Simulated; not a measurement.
# How the geometry moves the gap of CdTe (F-43m)

Wanted: the change of the gap of CdTe (F-43m) on relaxing cell and ions.

Main program and level: unnamed code; PBE, HSE06 and G0W0, plane waves, PAW.

**What was measured.**

- Gap 1.48 ± 0.02 eV: direct optical gap from Tauc analysis, 1.5 h deposition; UV-vis diffuse reflectance; film (electrodeposited 1.5 h on FTO, Te-rich) (“Electrodeposition of CdTe Thin Films for Solar Energy Water Splitting”, 2020, pmc:7177234).

- Gap 1.592 eV: near-band-edge L1 bound-exciton energy extrapolated to 0 K (Varshni), slightly below the true gap; temperature-dependent photoluminescence; 0 K; bulk crystal (vertical Bridgman single crystal) (“Photoluminescence characteristics of Cd1-xMnxTe single crystals grown by the vertical Bridgman method”, 2012, pmc:3275455).

- Gap 1.32 ± 0.02 eV: direct optical gap from Tauc analysis, 2.5 h deposition; UV-vis diffuse reflectance; film (electrodeposited 2.5 h on FTO, nearly stoichiometric) (“Electrodeposition of CdTe Thin Films for Solar Energy Water Splitting”, 2020, pmc:7177234).

Report form: the programs' logs are mostly left out.

**1. Starting point**

It takes space group F-43m (No. 216, cubic). The conventional cell has a = 6.480 Å, b = 6.480 Å, c = 6.480 Å, α = 90.00°, β = 90.00°, γ = 90.00°. Cd has 4 Te at 2.81 Å nearest. Nearest to Te lie 4 Cd at 2.81 Å. Farther neighbours and most contacts between anions are not listed.

As a file:

```cif
data_structure
_symmetry_space_group_name_H-M 'P 1'
_symmetry_Int_Tables_number 1
_cell_length_a 4.5821
_cell_length_b 4.5821
_cell_length_c 4.5821
_cell_angle_alpha 60.000
_cell_angle_beta 60.000
_cell_angle_gamma 60.000
_cell_volume 68.02
loop_
_atom_site_label
_atom_site_type_symbol
_atom_site_fract_x
_atom_site_fract_y
_atom_site_fract_z
_atom_site_occupancy
Cd1 Cd 0.00000 0.00000 0.00000 1
Te2 Te 0.25000 0.25000 0.25000 1
```

The cell and positions come from the Crystallography Open Database and are kept as given unless a step says otherwise. Spin-orbit coupling is left out unless a step names it. The default PAW set here is soft_1. Its files were made with PBE.

**2. PBE bands at the given cell**

The cheap functional maps the bands first; the places of the edges decide which points the dearer methods must see.

This step: DFT, PBE, plane waves, PAW.

Input file input.yaml:

```yaml
crystal:
  lattice:
    - [0.0, 3.24, 3.24]
    - [3.24, 0.0, 3.24]
    - [3.24, 3.24, 0.0]
  atoms:
    - { symbol: Cd, position: [0.0, 0.0, 0.0] }
    - { symbol: Te, position: [0.25, 0.25, 0.25] }
kpoints:
  mp_grid: { grid: [6, 6, 6] }
  band_path:
    path:
      - [[0.0, 0.0, 0.0], [-0.5, -0.5, 0.0], [-0.375, -0.375, 0.25]]
      - [[-0.375, 0.0, 0.375], [0.0, 0.0, 0.0], [0.0, 0.0, 0.5], [-0.5, -0.25, 0.25], [-0.5, -0.5, 0.0]]
    npoints: 10
hamiltonian:
  xc: pbe
  pseudopotentials: { kind: paw, paw: { folder: "./paw" } }
scf:
  occupations: { method: fermi_dirac, width: 0.02 }
  n_extra_bands: 4
output:
  eigenvalues: true
  write_density: true
  write_potential: true
  elf: true
  volumetric_format: npy
```

Launch:

```sh
$ dft run input.yaml --threads 3 --pin off --max-ram 92160MiB --backend cuda --events-out ev --progress --plain --runs-dir out --devices 1 --max-vram 13GiB
```

It took 17 s on 1 × NVIDIA H100 80GB HBM3 (shared by 6 runs) with 3 threads of AMD EPYC 7R13 (Zen 3), shared host; peak memory 0.95 GiB.

This step gave:

- filled bands: 18
- gap: 0.7707 eV
- valence top at: Γ
- conduction bottom at: Γ
- least direct gap: 0.7707 eV

The gap is direct, at Γ.

**3. The relaxed cell**

Cell and ions were relaxed with PBE; that run is not shown. It left this cell:

The structure is cubic, space group F-43m (No. 216). The conventional cell has a = 6.620 Å, b = 6.620 Å, c = 6.620 Å, α = 90.00°, β = 90.00°, γ = 90.00°. Nearest to Cd lie 4 Te at 2.87 Å. Nearest to Te lie 4 Cd at 2.87 Å. Farther neighbours and most contacts between anions are not listed.

**4. PBE at the relaxed cell**

The cell differs from the one that the last finished run ended in (a 4.582 → 4.681 Å, b 4.582 → 4.681 Å, c 4.582 → 4.681 Å).

Changes to input.yaml since step 2:

```diff
@@ -2,5 +2,5 @@
   lattice:
-    - [0.0, 3.24, 3.24]
-    - [3.24, 0.0, 3.24]
-    - [3.24, 3.24, 0.0]
+    - [0.0, 3.3098036022, 3.3098036022]
+    - [3.3098036022, 0.0, 3.3098036022]
+    - [3.3098036022, 3.3098036022, 0.0]
   atoms:
```

Wall time 12 s (1 × NVIDIA H100 80GB HBM3 (shared by 6 runs) with 3 threads); peak memory 0.94 GiB; 4.1 s of CPU time.

Numbers from this step:

```yaml
gap: 0.5801 eV
valence_top_at: Γ
conduction_bottom_at: Γ
least_direct_gap: 0.5801 eV
```

The gap is direct, at Γ.

**5. HSE06 at the relaxed cell**

HSE06 mixes in a quarter of exact exchange at short range. Exchange couples all pairs of k points, which makes a full band path dear, so levels are read on the mesh and at chosen points.

This step: DFT, HSE06, plane waves, PAW.

Input file input.yaml:

```yaml
crystal:
  lattice:
    - [0.0, 3.3098036022, 3.3098036022]
    - [3.3098036022, 0.0, 3.3098036022]
    - [3.3098036022, 3.3098036022, 0.0]
  atoms:
    - { symbol: Cd, position: [0.0, 0.0, 0.0] }
    - { symbol: Te, position: [0.25, 0.25, 0.25] }
kpoints:
  mp_grid: { grid: [4, 4, 4] }
  band_path:
    path:
      - [0.0, 0.0, 0.0]
      - [-0.5, -0.5, 0.0]
      - [-0.375, -0.375, 0.25]
      - [-0.375, 0.0, 0.375]
      - [0.0, 0.0, 0.5]
      - [-0.5, -0.25, 0.25]
    npoints: 1
hamiltonian:
  xc: hse06
  pseudopotentials: { kind: paw, paw: { folder: "./paw" } }
scf:
  occupations: { method: fixed }
  n_extra_bands: 4
output:
  eigenvalues: true
```

Wall time 15 s (1 × NVIDIA H100 80GB HBM3 (shared by 6 runs) with 3 threads); peak memory 1 GiB; 12 s of CPU time.

Numbers from this step:

* gap: 1.430 eV
* valence top at: Γ
* conduction bottom at: Γ
* least direct gap: 1.430 eV

The gap stands +0.85 eV against PBE.

**6. G0W0 at the relaxed cell**

Now the one-shot GW correction: screening in the RPA, then the self-energy of the levels asked for.

This step: G0W0 on PBE, plane waves, PAW.

Input file input.yaml:

```yaml
crystal:
  lattice:
    - [0.0, 3.3098036022, 3.3098036022]
    - [3.3098036022, 0.0, 3.3098036022]
    - [3.3098036022, 3.3098036022, 0.0]
  atoms:
    - { symbol: Cd, position: [0.0, 0.0, 0.0] }
    - { symbol: Te, position: [0.25, 0.25, 0.25] }
kpoints:
  mp_grid: { grid: [4, 4, 4] }
hamiltonian:
  xc: pbe
  pseudopotentials: { kind: paw, paw: { folder: "./paw" } }
scf:
  occupations: { method: fixed }
gw:
  n_empty_bands: 216
  ecut_chi: 120
  qp_bands: [v2, c2]
  qp_kpoints: band_edges
  screening: { model: contour_deformation }
```

Wall time 14 s (1 × NVIDIA H100 80GB HBM3 (shared by 6 runs) with 3 threads); peak memory 1.2 GiB.

This step gave:

```yaml
bands_summed: 234
rpa_eps_infinity_on_this_mesh_eigenvalues: 44.24, 44.24, 44.24
plane_waves_in_the_screening_matrix: 181
g0w0_gap_on_the_mesh: 1.106 eV
k_of_the_valence_top: 0, 0, 0
k_of_the_conduction_bottom: 0, 0, 0
starting_gap_on_the_mesh: 0.5678 eV
least_direct_g0w0_gap_on_the_computed_points: 1.106 eV
```

The gap on the mesh goes from 0.57 eV to 1.11 eV, a correction of +0.54 eV. Between the two edge states, bare exchange in place of the xc potential would open the gap by 5.83 eV, and correlation takes back 5.29 eV.

**7. G0W0 at the given cell**

input.yaml, the sections that differ from step 6:

```yaml
crystal:
  lattice:
    - [0.0, 3.24, 3.24]
    - [3.24, 0.0, 3.24]
    - [3.24, 3.24, 0.0]
  atoms:
    - { symbol: Cd, position: [0.0, 0.0, 0.0] }
    - { symbol: Te, position: [0.25, 0.25, 0.25] }
gw:
  n_empty_bands: 203
  ecut_chi: 120
  qp_bands: [v2, c2]
  qp_kpoints: band_edges
  screening: { model: contour_deformation }
# kpoints, hamiltonian, scf: as in step 6
```

Elapsed: 16 s, on 1 × NVIDIA H100 80GB HBM3 (shared by 6 runs) with 3 threads; peak memory 1.2 GiB; 7.1 s of CPU time.

This step gave:

* bands summed: 221
* RPA ε∞ on this mesh (eigenvalues): 26.22, 26.22, 26.22
* plane waves in the screening matrix: 181
* G0W0 gap on the mesh: 1.366 eV
* k of the valence top: 0, 0, 0
* k of the conduction bottom: 0, 0, 0
* starting gap on the mesh: 0.7600 eV
* least direct G0W0 gap on the computed points: 1.366 eV

The gap on the mesh goes from 0.76 eV to 1.37 eV, a correction of +0.61 eV. Between the two edge states, bare exchange in place of the xc potential would open the gap by 6.00 eV, and correlation takes back 5.39 eV.

**8. Together**

G0W0 rows are gaps on the mesh, lowered by the amount that the mesh misses the start's edges, a rough step that assumes the same correction there.

| level | given cell (eV) | relaxed cell (eV) | change (eV) |
| --- | --- | --- | --- |
| PBE | 0.77 | 0.58 | −0.19 |
| HSE06 | - | 1.43 | - |
| G0W0@PBE | 1.37 | 1.11 | −0.26 |

**9. Summary of results**

- volume change: +6.6 %
- PBE, given cell: 0.77 eV
- PBE, relaxed cell: 0.58 eV
- HSE06, relaxed cell: 1.43 eV
- G0W0@PBE, relaxed cell: 1.11 eV
- G0W0@PBE, given cell: 1.37 eV
- known limits: not at the basis limit; mesh may overstate the screening; no spin-orbit coupling; coarse k mesh

What this shows: Relaxation changes the volume by +6.6 % and the gap by −0.19 eV (PBE) and −0.26 eV (G0W0@PBE). Bands and cutoff are finite, so the gap is not at the basis limit. The miss can reach some tenths of an eV and take either sign; the mesh is an error of its own. The 4×4×4 mesh is coarse for this cell (its supercell is 18 Å along the shortest edge). The RPA ε∞ on it, from the PBE start, is 26.22; such meshes misread the long-range screening, most where the gap is narrow. The RPA ε∞ on this mesh reaches over 25; with a narrow direct gap a coarse mesh can overstate it, and the correction is then too small. The many-body steps are scalar-relativistic: spin-orbit coupling is not in them.

[Paths, hosts, dates, memory and timing lines, banners, echoed tables and standing remarks are left out of the program output.]

[Logs are printed without paths, hosts, clocks, repeated set-up lines and the standing remarks that a program may print on its own settings, such as how far it seeks lower states.]

[Runs of the session that timed out or met a known fault of the program may be left out.]

[Cells called generated may have been cut or substituted from an entry of the Crystallography Open Database or the Materials Project.]

[Hosts, paths, dates, database ids (printed as entryN), source tags and the programs' standing remarks are cut or masked in the printed files.]
